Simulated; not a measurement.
# K2MoO4 (C2/m): O_i (6-fold void), q = −2

Aim: the structure, spin and electronic states of O_i (6-fold void) in K2MoO4 (C2/m) with charge −2. The model is a cell of 56 host atoms with 1 O put in.

Calculated with an electronic-structure code; plane-wave PAW DFT, PBEsol; relaxation and single points of a defect supercell at fixed charge in a uniform background.

## Step 1: Set-up

The cell holds 57 atoms: 16 K, 8 Mo and 33 O. Cell: a = 9.638 Å, b = 11.282 Å, c = 13.703 Å, α = 44.1°, β = 91.4°, γ = 81.4°. It derives from K2MoO4 (space group C2/m). Nearest the centre at fractional (0.076, 0.512, 0.749): O57 at 0.00 Å, O42 at 2.32 Å, O38 at 2.34 Å, O54 at 2.34 Å, Mo20 at 2.34 Å, O52 at 2.34 Å, K14 at 2.36 Å, O48 at 2.62 Å. The cell carries charge −2.

The host's dielectric constants go in as inputs: (2.71, 2.75, 2.72) for the electrons alone, principal values (5.40, 6.49, 13.84) with the ions, computed on the host (DFPT, PBEsol).

The cell's shortest repeat is 9.6 Å.

The run is spin-polarised, with the moment locked to 2 μB.

## Step 2: Relaxing the atoms, PBEsol

Each atom starts 0.05 Å or so off its site in a random direction. Forces are taken at one point at (¼, ¼, ¼). The cell holds 2 electrons more than the neutral one, with a uniform background that keeps it neutral on the whole. The moment is locked at 2 μB to get this spin state; other moments, where tried, are runs of their own.

qm2_M2.relax/input.yaml reads:

```yaml
crystal:
  lattice:
    - [-3.24276049, 6.0559037, 6.76040207]
    - [9.04886798, 0.0, 6.73828767]
    - [12.29162847, 6.0559037, -0.0221144]
  atoms:
    - { symbol: K, position: [0.13761593, 0.62723073, 0.36238407] }
    - { symbol: K, position: [0.13761593, 0.62723073, 0.86238407] }
    - { symbol: K, position: [0.63761593, 0.12723073, 0.36238407] }
    - { symbol: K, position: [0.63761593, 0.12723073, 0.86238407] }
    - { symbol: K, position: [0.36238407, 0.87276927, 0.13761593] }
    - { symbol: K, position: [0.36238407, 0.87276927, 0.63761593] }
    - { symbol: K, position: [0.86238407, 0.37276927, 0.13761593] }
    - { symbol: K, position: [0.86238407, 0.37276927, 0.63761593] }
    - { symbol: K, position: [0.20372179, 0.04731594, 0.29627821] }
    - { symbol: K, position: [0.20372179, 0.04731594, 0.79627821] }
    - { symbol: K, position: [0.70372179, 0.54731594, 0.29627821] }
    - { symbol: K, position: [0.70372179, 0.54731594, 0.79627821] }
    - { symbol: K, position: [0.29627821, 0.45268406, 0.20372179] }
    - { symbol: K, position: [0.29627821, 0.45268406, 0.70372179] }
    - { symbol: K, position: [0.79627821, 0.95268406, 0.20372179] }
    - { symbol: K, position: [0.79627821, 0.95268406, 0.70372179] }
    - { symbol: Mo, position: [0.47504714, 0.29941831, 0.02495286] }
    - { symbol: Mo, position: [0.47504714, 0.29941831, 0.52495286] }
    - { symbol: Mo, position: [0.97504714, 0.79941831, 0.02495286] }
    - { symbol: Mo, position: [0.97504714, 0.79941831, 0.52495286] }
    - { symbol: Mo, position: [0.02495286, 0.20058169, 0.47504714] }
    - { symbol: Mo, position: [0.02495286, 0.20058169, 0.97504714] }
    - { symbol: Mo, position: [0.52495286, 0.70058169, 0.47504714] }
    - { symbol: Mo, position: [0.52495286, 0.70058169, 0.97504714] }
    - { symbol: O, position: [0.41436176, 0.51096924, 0.34694589] }
    - { symbol: O, position: [0.41436176, 0.51096924, 0.84694589] }
    - { symbol: O, position: [0.91436176, 0.01096924, 0.34694589] }
    - { symbol: O, position: [0.91436176, 0.01096924, 0.84694589] }
    - { symbol: O, position: [0.34694589, 0.72772311, 0.41436176] }
    - { symbol: O, position: [0.34694589, 0.72772311, 0.91436176] }
    - { symbol: O, position: [0.84694589, 0.22772311, 0.41436176] }
    - { symbol: O, position: [0.84694589, 0.22772311, 0.91436176] }
    - { symbol: O, position: [0.08563824, 0.98903076, 0.15305411] }
    - { symbol: O, position: [0.08563824, 0.98903076, 0.65305411] }
    - { symbol: O, position: [0.58563824, 0.48903076, 0.15305411] }
    - { symbol: O, position: [0.58563824, 0.48903076, 0.65305411] }
    - { symbol: O, position: [0.15305411, 0.77227689, 0.08563824] }
    - { symbol: O, position: [0.15305411, 0.77227689, 0.58563824] }
    - { symbol: O, position: [0.65305411, 0.27227689, 0.08563824] }
    - { symbol: O, position: [0.65305411, 0.27227689, 0.58563824] }
    - { symbol: O, position: [0.13656592, 0.22467252, 0.36343408] }
    - { symbol: O, position: [0.13656592, 0.22467252, 0.86343408] }
    - { symbol: O, position: [0.63656592, 0.72467252, 0.36343408] }
    - { symbol: O, position: [0.63656592, 0.72467252, 0.86343408] }
    - { symbol: O, position: [0.36343408, 0.27532748, 0.13656592] }
    - { symbol: O, position: [0.36343408, 0.27532748, 0.63656592] }
    - { symbol: O, position: [0.86343408, 0.77532748, 0.13656592] }
    - { symbol: O, position: [0.86343408, 0.77532748, 0.63656592] }
    - { symbol: O, position: [0.47534799, 0.14239928, 0.02465201] }
    - { symbol: O, position: [0.47534799, 0.14239928, 0.52465201] }
    - { symbol: O, position: [0.97534799, 0.64239928, 0.02465201] }
    - { symbol: O, position: [0.97534799, 0.64239928, 0.52465201] }
    - { symbol: O, position: [0.02465201, 0.35760072, 0.47534799] }
    - { symbol: O, position: [0.02465201, 0.35760072, 0.97534799] }
    - { symbol: O, position: [0.52465201, 0.85760072, 0.47534799] }
    - { symbol: O, position: [0.52465201, 0.85760072, 0.97534799] }
    - { symbol: O, position: [0.076431, 0.512282, 0.748963] }
  host:
    repeats: [1, 1, 1]
    atoms:
      - { symbol: K, position: [0.13761593, 0.62723073, 0.36238407] }
      - { symbol: K, position: [0.13761593, 0.62723073, 0.86238407] }
      # ... 54 more atoms of the perfect host
total_charge: -2
basis:
  ecutwfc: 420
  xc_grid: 2
hamiltonian:
  xc: pbesol
kpoints:
  mp_grid: { grid: [1, 1, 1], shift: [0.25, 0.25, 0.25] }
magnetization:
  spin_polarized: true
  initial_magnetization: 2
  spin_locking: { lock_magnetization: hard }
scf:
  occupations: { method: fixed }
  max_iter: 100
output:
  forces: true
  charged_corrections:
    epsilon: [2.71, 2.75, 2.72]
    static_epsilon: [[6.43, 0.0, -0.24], [0.0, 13.84, 0.0], [-0.24, 0.0, 5.46]]
    defect_position: [0.076431, 0.512282, 0.748963]
relax:
  f_tol: 0.02
  max_steps: 80
  random_displacement: { amplitude: 0.05, seed: 2015 }
checkpoint:
  write: "../qm2_M2.relax.run"
  compress: false
  write_wavefunctions: true
  write_every: 100000
```

Launch:

```console
$ dft run input.yaml --threads 4 --pin off --max-ram 14131MiB --backend cpu --events-out ev --progress --plain --runs-dir out
```

Numbers of over 12 decimals in the logs are rounded to 6 here.

Output:

```text
[... repeated set-up lines and file paths are left out, and long positions are rounded to six places ...]
Engine: dft, aarch64-unknown-linux-gnu
Pseudopotentials: kind: paw
Pseudopotential: K, paw, valence charge 9, recommended cutoff 420 eV (normal), K.paw
Pseudopotential: Mo, paw, valence charge 14, recommended cutoff 420 eV (normal), Mo.paw
Pseudopotential: O, paw, valence charge 6, recommended cutoff 420 eV (normal), O.paw
Functional definition: PBEsol
  exchange = pbesol_x
  correlation = pbesol_c
Crystal: 57 atoms, lattice volume = 1005.578 Å³
Basis set: ecut = 420 eV, 19613 PW (Γ), exchange–correlation on 144×160×192 points (8 copies of the dense FFT grid, shifted against one another)
Bands: 286, of which v1, the nominal top of the filled ones, is band 228 counted from 1 (227 counted from 0)
Symmetry: 1 space group operations
k-points: 1
Non-local potential: K, projectors of the file, l = 0: 3, l = 1: 2, l = 2: 2
Non-local potential: Mo, projectors of the file, l = 0: 3, l = 1: 2, l = 2: 2, l = 3: 1
Non-local potential: O, projectors of the file, l = 0: 2, l = 1: 2, l = 2: 1
PAW form: soft (Blöchl's): semilocal exchange-correlation on the pseudo side does not see the compensation charge
PAW frozen core: K, regenerated for the run's functional, and the local potential with it (the file was generated under x = pbe(κ = 0.804, μ = 0.219515), c = pbe(β = 0.066725))
PAW frozen core: Mo, regenerated for the run's functional, and the local potential with it (the file was generated under x = pbe(κ = 0.804, μ = 0.219515), c = pbe(β = 0.066725))
PAW frozen core: O, regenerated for the run's functional, and the local potential with it (the file was generated under x = pbe(κ = 0.804, μ = 0.219515), c = pbe(β = 0.066725))
PAW one-centre angular grid: K, 110 points (default); XC on 64 Gauss nodes
PAW one-centre angular grid: Mo, 590 points (default); XC on 64 Gauss nodes
PAW one-centre angular grid: O, 110 points (default); XC on 64 Gauss nodes
Initial density: superposition of atomic densities (chi_scale 0.1, normalization cell, long waves kept (reshape's long-wave potential 0.25 eV rms))
Starting moments: Σ|m| = 2 μB on 57 of 57 sites
Initial wavefunctions: pseudopotential atomic-orbital guess
Functional: x = pbesol(κ = 0.804, μ = 0.123457), c = pbesol(β = 0.046)
SCF iter   1: F=—  HF=-82027.817518 eV  |F-HF|=—  |Δ(HF+E_count)|=         —  Δρ=5.29e-2 (↑5.08e-2 ↓5.29e-2)  dr2=2.46e2  dr2_m=6.96e-1  M=2.000 μB ∫|m|=2.018 μB  β_m=0.30  ethr=3.10e-3  ⟨swp⟩=6.0  Hψ=1688  notcnv=0  defer=108
preconditioner: auto → Resta (q_TF=auto, 2.391 Å⁻¹)  ε∞=3.5  [insulator: Δε(μ)=0.468 eV  Ē_g=14.153 eV  n_scr=232 (ndim 8)  ℏωp=22.2 eV  f_vac=0.002  ε∞_Penn≈3.5]
spin=Collinear: Resta preconditioning applied to the charge; magnetization (m = ρ↑ − ρ↓) channel mixes plain (no charge-response kernel on spin).
SCF iter   2: F=—  HF=-81977.153320 eV  |F-HF|=—  |Δ(HF+E_count)|=    5.07e1  Δρ=2.75e-2 (↑2.64e-2 ↓2.75e-2)  dr2=5.63e1  dr2_m=3.59e-1  M=2.000 μB ∫|m|=2.026 μB  β_m=0.41  ethr=3.10e-3  ⟨swp⟩=3.5  Hψ=1097  notcnv=0  defer=109
SCF iter   3: F=—  HF=-81962.857544 eV  |F-HF|=—  |Δ(HF+E_count)|=    1.43e1  Δρ=1.22e-2 (↑1.22e-2 ↓1.16e-2)  dr2=5.68e0  dr2_m=2.42e-1  M=2.000 μB ∫|m|=2.076 μB  β_m=0.51  ethr=3.10e-3  ⟨swp⟩=4.0  Hψ=1272  notcnv=0  defer=111
SCF iter   4: F=—  HF=-81962.110059 eV  |F-HF|=—  |Δ(HF+E_count)|=   7.47e-1  Δρ=9.23e-3 (↑9.23e-3 ↓6.01e-3)  dr2=3.49e0  dr2_m=1.33e-1  M=2.000 μB ∫|m|=2.133 μB  β_m=0.55  ethr=1.24e-3  ⟨swp⟩=4.0  Hψ=1044  notcnv=0  defer=111
SCF iter   5: F=—  HF=-81961.769896 eV  |F-HF|=—  |Δ(HF+E_count)|=   3.40e-1  Δρ=7.68e-3 (↑7.68e-3 ↓4.61e-3)  dr2=2.28e0  dr2_m=1.13e-1  M=2.000 μB ∫|m|=2.179 μB  β_m=0.49  ethr=7.65e-4  ⟨swp⟩=4.0  Hψ=1407  notcnv=0  defer=109
SCF iter   6: F=—  HF=-81961.629432 eV  |F-HF|=—  |Δ(HF+E_count)|=   1.40e-1  Δρ=5.63e-3 (↑5.63e-3 ↓3.11e-3)  dr2=8.50e-1  dr2_m=7.83e-2  M=2.000 μB ∫|m|=2.186 μB  β_m=0.52  ethr=5.00e-4  ⟨swp⟩=3.0  Hψ=1059  notcnv=0  defer=110
SCF iter   7: F=—  HF=-81961.662167 eV  |F-HF|=—  |Δ(HF+E_count)|=   3.27e-2  Δρ=7.54e-3 (↑7.54e-3 ↓1.76e-3)  dr2=1.72e0  dr2_m=1.20e-1  M=2.000 μB ∫|m|=2.212 μB  β_m=0.40  ethr=1.86e-4  ⟨swp⟩=3.5  Hψ=812  notcnv=0  defer=113
SCF iter   8: F=—  HF=-81961.628179 eV  |F-HF|=—  |Δ(HF+E_count)|=   3.40e-2  Δρ=4.11e-3 (↑4.11e-3 ↓1.28e-3)  dr2=4.51e-1  dr2_m=3.70e-2  M=2.000 μB ∫|m|=2.194 μB  β_m=0.37  ethr=1.86e-4  ⟨swp⟩=4.0  Hψ=808  notcnv=0  defer=112
SCF iter   9: F=—  HF=-81961.615918 eV  |F-HF|=—  |Δ(HF+E_count)|=   1.23e-2  Δρ=2.42e-3 (↑2.42e-3 ↓1.15e-3)  dr2=1.68e-1  dr2_m=1.42e-2  M=2.000 μB ∫|m|=2.181 μB  β_m=0.39  ethr=9.89e-5  ⟨swp⟩=3.0  Hψ=555  notcnv=0  defer=111
SCF iter  10: F=—  HF=-81961.614215 eV  |F-HF|=—  |Δ(HF+E_count)|=   1.70e-3  Δρ=1.22e-3 (↑1.22e-3 ↓1.08e-3)  dr2=4.51e-2  dr2_m=6.09e-3  M=2.000 μB ∫|m|=2.175 μB  β_m=0.38  ethr=3.69e-5  ⟨swp⟩=5.0  Hψ=677  notcnv=0  defer=112
SCF iter  11: F=—  HF=-81961.618442 eV  |F-HF|=—  |Δ(HF+E_count)|=   4.23e-3  Δρ=8.11e-4 (↑8.11e-4 ↓6.90e-4)  dr2=1.85e-2  dr2_m=2.50e-3  M=2.000 μB ∫|m|=2.175 μB  β_m=0.44  ethr=9.89e-6  ⟨swp⟩=4.5  Hψ=711  notcnv=0  defer=112
SCF iter  12: F=—  HF=-81961.619618 eV  |F-HF|=—  |Δ(HF+E_count)|=   1.18e-3  Δρ=6.39e-4 (↑6.02e-4 ↓6.39e-4)  dr2=1.11e-2  dr2_m=1.83e-3  M=2.000 μB ∫|m|=2.174 μB  β_m=0.44  ethr=4.05e-6  ⟨swp⟩=4.0  Hψ=636  notcnv=0  defer=112
SCF iter  13: F=—  HF=-81961.620642 eV  |F-HF|=—  |Δ(HF+E_count)|=   1.02e-3  Δρ=6.18e-4 (↑6.18e-4 ↓3.87e-4)  dr2=1.18e-2  dr2_m=1.13e-3  M=2.000 μB ∫|m|=2.172 μB  β_m=0.40  ethr=2.43e-6  ⟨swp⟩=5.5  Hψ=781  notcnv=0  defer=112
SCF iter  14: F=—  HF=-81961.620291 eV  |F-HF|=—  |Δ(HF+E_count)|=   3.51e-4  Δρ=2.59e-4 (↑2.58e-4 ↓2.59e-4)  dr2=2.17e-3  dr2_m=2.86e-4  M=2.000 μB ∫|m|=2.171 μB  β_m=0.43  ethr=2.43e-6  ⟨swp⟩=3.0  Hψ=701  notcnv=0  defer=107
SCF iter  15: F=—  HF=-81961.620540 eV  |F-HF|=—  |Δ(HF+E_count)|=   2.49e-4  Δρ=1.69e-4 (↑1.02e-4 ↓1.69e-4)  dr2=4.22e-4  dr2_m=7.01e-5  M=2.000 μB ∫|m|=2.169 μB  β_m=0.46  ethr=4.75e-7  ⟨swp⟩=3.0  Hψ=897  notcnv=0  defer=105
SCF iter  16: F=—  HF=-81961.620660 eV  |F-HF|=—  |Δ(HF+E_count)|=   1.20e-4  Δρ=1.19e-4 (↑1.19e-4 ↓9.33e-5)  dr2=4.18e-4  dr2_m=4.34e-5  M=2.000 μB ∫|m|=2.169 μB  β_m=0.52  ethr=9.24e-8  ⟨swp⟩=3.0  Hψ=908  notcnv=0  defer=104
SCF iter  17: F=—  HF=-81961.620718 eV  |F-HF|=—  |Δ(HF+E_count)|=   5.88e-5  Δρ=6.59e-5 (↑6.59e-5 ↓4.39e-5)  dr2=9.76e-5  dr2_m=1.09e-5  M=2.000 μB ∫|m|=2.168 μB  β_m=0.59  ethr=9.17e-8  ⟨swp⟩=2.0  Hψ=795  notcnv=0  defer=104
[...]
relax step  10: F+E_penalty+E_count = -81964.82654156 eV  Δ(F+E_penalty+E_count) = -5.291e-3 eV  max|allowed force component| = 7.241e-2 eV/Å  Δτ_max = 0.0388 Å  (16 SCF iters, accepted)
relax step  11: F+E_penalty+E_count = -81964.83049690 eV  Δ(F+E_penalty+E_count) = -3.955e-3 eV  max|allowed force component| = 9.990e-2 eV/Å  Δτ_max = 0.0487 Å  (13 SCF iters, dr2 threshold 7.31e-7 eV, accepted)
relax step  12: F+E_penalty+E_count = -81964.83896039 eV  Δ(F+E_penalty+E_count) = -8.463e-3 eV  max|allowed force component| = 9.171e-2 eV/Å  Δτ_max = 0.0729 Å  (12 SCF iters, dr2 threshold 8.08e-6 eV, accepted)
relax step  13: F+E_penalty+E_count = -81964.84812544 eV  Δ(F+E_penalty+E_count) = -9.165e-3 eV  max|allowed force component| = 1.677e-1 eV/Å  Δτ_max = 0.1095 Å  (12 SCF iters, dr2 threshold 7.09e-6 eV, accepted)
relax step  14: F+E_penalty+E_count = -81964.84696811 eV  Δ(F+E_penalty+E_count) = +1.157e-3 eV  max|allowed force component| = 4.490e-1 eV/Å  Δτ_max = 0.0702 Å  (12 SCF iters, dr2 threshold 2.37e-5 eV, rejected (line search))
relax step  15: F+E_penalty+E_count = -81964.85808128 eV  Δ(F+E_penalty+E_count) = -9.956e-3 eV  max|allowed force component| = 7.845e-2 eV/Å  Δτ_max = 0.0347 Å  (16 SCF iters, accepted)
relax step  16: F+E_penalty+E_count = -81964.86264875 eV  Δ(F+E_penalty+E_count) = -4.567e-3 eV  max|allowed force component| = 8.332e-2 eV/Å  Δτ_max = 0.0844 Å  (12 SCF iters, dr2 threshold 1.35e-6 eV, accepted)
relax step  17: F+E_penalty+E_count = -81964.86437971 eV  Δ(F+E_penalty+E_count) = -1.731e-3 eV  max|allowed force component| = 4.841e-2 eV/Å  Δτ_max = 0.0210 Å  (12 SCF iters, dr2 threshold 1.52e-6 eV, accepted)
relax step  18: F+E_penalty+E_count = -81964.86487276 eV  Δ(F+E_penalty+E_count) = -4.930e-4 eV  max|allowed force component| = 1.720e-2 eV/Å  Δτ_max = 0.0178 Å  (11 SCF iters, dr2 threshold 7.91e-7 eV, accepted)
iter 1 solved again at ethr=2.53e-11 eV; its pass at ethr=3.10e-3 eV (dr2=1.15e-7 eV) is discarded
SCF iter   1: F=—  HF=-81964.864873 eV  |F-HF|=—  |Δ(HF+E_count)|=         —  Δρ=1.76e-6 (↑1.76e-6 ↓1.09e-6)  dr2=1.16e-7  dr2_m=4.98e-9  M=2.000 μB ∫|m|=2.179 μB  β_m=0.30  ethr=2.53e-11  ⟨swp⟩=1.0  Hψ=1396  notcnv=0  defer=96
iter 2 did not close the SCF: its close was put off for a magnetic moment that had not settled (scf_convergence_deferred on its scf_iter line)
SCF iter   2: F=-81964.864873 eV  HF=-81964.864873 eV  |F-HF|=2.22e-8  |Δ(HF+E_count)|=  5.38e-10  Δρ=1.18e-6 (↑1.18e-6 ↓4.40e-7)  dr2=4.80e-8  dr2_m=2.53e-9  M=2.000 μB ∫|m|=2.179 μB  β_m=0.26  ethr=2.19e-11  ⟨swp⟩=2.0  Hψ=1386  notcnv=0
SCF iter   3: F=-81964.864873 eV  HF=-81964.864873 eV  |F-HF|=8.92e-9  |Δ(HF+E_count)|=  4.07e-10  Δρ=4.61e-7 (↑4.61e-7 ↓3.68e-7)  dr2=9.56e-9  dr2_m=3.66e-10  M=2.000 μB ∫|m|=2.179 μB  ethr=1.05e-11  ⟨swp⟩=2.0  Hψ=1107  notcnv=0
SCF 19 converged in 3 iterations: F = -81964.864873 eV  dr2 = 9.56e-9
relax step  19: F+E_penalty+E_count = -81964.86487284 eV  Δ(F+E_penalty+E_count) = -8.321e-8 eV  max|allowed force component| = 1.719e-2 eV/Å  Δτ_max = 0.0000 Å  (3 SCF iters, accepted)
NSCF: frozen V_eff on 1 k-points
the band table was solved once a step of the walk had ended and its energy, with any forces and stress, was formed, with the checks that follow a solve (2394 applications of the Hamiltonian). They found nothing against the state; [...]
SCF converged after 3 iterations
Magnetization: 2.0000 μB (229.0000 up, 227.0000 down)
Absolute magnetization: 2.1878 μB (∫|ρ↑−ρ↓|, with the PAW one-centre terms)
Spin contamination: 0.0082 ħ² per cell (⟨S²⟩ above its minimum at these occupations)
Per-site moments (μB) at R_I (Å): [(0.000959403, 1.113946), (0.000253386, 1.111014), (0.0011512, 1.102414), [... 54 left out ...]
Free energy (F): -81964.864873 eV
Harris-Foulkes:  -81964.864873 eV  (|F-HF|=8.92e-9)
Internal energy: -81964.864873 eV  (E = F + TS)
E sigma→0 (E₀):  -81964.864873 eV
Fermi energy:    6.968520 (↑ 7.942076, ↓ 4.461157) eV
--- Per-component energies (eV) ---
  E_band       = -4188.703796
  E_kinetic    = 13340.067811
  E_local      = -36563.419867  (includes V_loc(G=0)·N_el)
  E_nonlocal   = 2957.758352
  E_hartree    = 13200.660759
  E_xc         = -6000.180195
  E_vxc        = -7530.578172  (∫ρ·V_xc dr)
  E_paw        = -42353.686316  (= ΣΔE_a)
  E_vpaw       = -2793.933698  (= ΣTr[D̂ρ^β])
  E_aug_tail   = 0.080853  (compensation charges beyond the density's cutoff)
  E_ewald      = -26550.711328
  E_core_change = 4.565058  (= ΣΔE_core)
  E_smearing   = -0.000000  (= −TS)
  E_closure    = 0.000000  (closes the sum)
  E_deformation_potential = -26.339095  (in the stress; not in F)
  Σ components = -81964.864873   (vs F -81964.864873, Δ=0.00e0)
--- Forces (eV/Å), atoms counted from 1 ---
  atom   1  K     -0.00176604     0.00083492    -0.00223072
  atom   2  K      0.00062944    -0.00046339     0.00075317
  [... 11 atoms left out ...]
  atom  14  K      0.00047762    -0.00162507     0.00475226
  [... 5 atoms left out ...]
  atom  20  Mo     0.00223914    -0.00093718     0.00288661
  [... 1 atom left out ...]
  atom  22  Mo     0.00253494    -0.01718906    -0.00143343
  [... 15 atoms left out ...]
  atom  38  O      0.00384612     0.00010425     0.00160421
  [... 3 atoms left out ...]
  atom  42  O      0.00616885     0.00038921    -0.00105597
  [... 5 atoms left out ...]
  atom  48  O      0.00000373    -0.00283517     0.00156209
  [... 3 atoms left out ...]
  atom  52  O      0.00369259     0.00310040     0.00239015
  [... 1 atom left out ...]
  atom  54  O     -0.00317734     0.00626562    -0.00292490
  [... 2 atoms left out ...]
  atom  57  O     -0.00487864     0.00942303    -0.01125357
  max |Σ_I F_I| component: 2.32e-5 eV/Å
--- Charged-cell corrections in eV (Makov–Payne, q = -2.000 e, ε = [[6.430, 0.000, -0.240], [0.000, 13.840, 0.000], [-0.240, 0.000, 5.460]]) ---
  F (periodic)     = -81964.864873  (uncorrected; the corrections below are reported, never added to it)
  E_corr1          = +1.001471  (monopole, q²α_M/2ε̄L, of the cell on which ε is isotropic)
  F Makov-Payne    = -81963.863401  (F + E_corr1; no measured alignment; for a localised charge, not one spread in a band: unchecked)
  no potential alignment in this run, which stands beside a crystal: run the host's input off dft write-host-input, and read the two finished runs by dft place-levels (neither reads a slab, a wire or a sheet, whose cell leaves a vacuum)
--- Band table (eV) ---
  k-point 0 ↑: bands = ["-56.5087", "-56.4630", "-56.4585", "-56.4575", [... 278 left out ...] "12.0868", "12.1672", "12.2013", "12.2344"]
  k-point 0 ↓: bands = ["-56.4667", "-56.3907", "-56.3800", "-56.3655", [... 278 left out ...] "12.1070", "12.1882", "12.2218", "12.2537"]
--- Relaxed structure (19 steps of the walk, 16 accepted, 0 SCFs on fresh bases) ---
  F+E_penalty+E_count = -81964.86487284 eV   max|allowed force component| = 1.719e-2 eV/Å
  atoms:
    - { symbol: K, position: [0.136671, 0.636217, 0.355344] }
    - { symbol: K, position: [0.136755, 0.612473, 0.866567] }
    [... 11 atoms left out ...]
    - { symbol: K, position: [0.278690, 0.451567, 0.707882] }
    [... 5 atoms left out ...]
    - { symbol: Mo, position: [0.968346, 0.798213, 0.526560] }
    [... 1 atom left out ...]
    - { symbol: Mo, position: [0.031559, 0.216855, 0.957788] }
    [... 15 atoms left out ...]
    - { symbol: O, position: [0.145787, 0.777411, 0.584988] }
    [... 3 atoms left out ...]
    - { symbol: O, position: [0.150933, 0.184182, 0.876231] }
    [... 5 atoms left out ...]
    - { symbol: O, position: [0.838391, 0.807386, 0.612871] }
    [... 3 atoms left out ...]
    - { symbol: O, position: [0.966663, 0.657494, 0.507059] }
    [... 1 atom left out ...]
    - { symbol: O, position: [0.019045, 0.329160, 1.015743] }
    [... 2 atoms left out ...]
    - { symbol: O, position: [0.028981, 0.467294, 0.799045] }
```

Run time: 9.7 min. Hardware: 4 threads of Arm Neoverse V2, shared host; peak memory 3.3 GiB; 38 min of CPU time.

[end of part 1 of 2]

[Logs are printed without paths, hosts, clocks, repeated set-up lines and the standing remarks that a program may print on its own settings, such as how far it seeks lower states.]

[Hosts, paths, dates, database ids (printed as entryN), source tags and the programs' standing remarks are cut or masked in the printed files.]

[A defect's name tells the site on which it was built; relaxed atoms can leave that site.]

[For some hosts the program warned that the k-mesh of the response run may be too coarse for force constants and the static dielectric constant; such warnings are not shown here.]
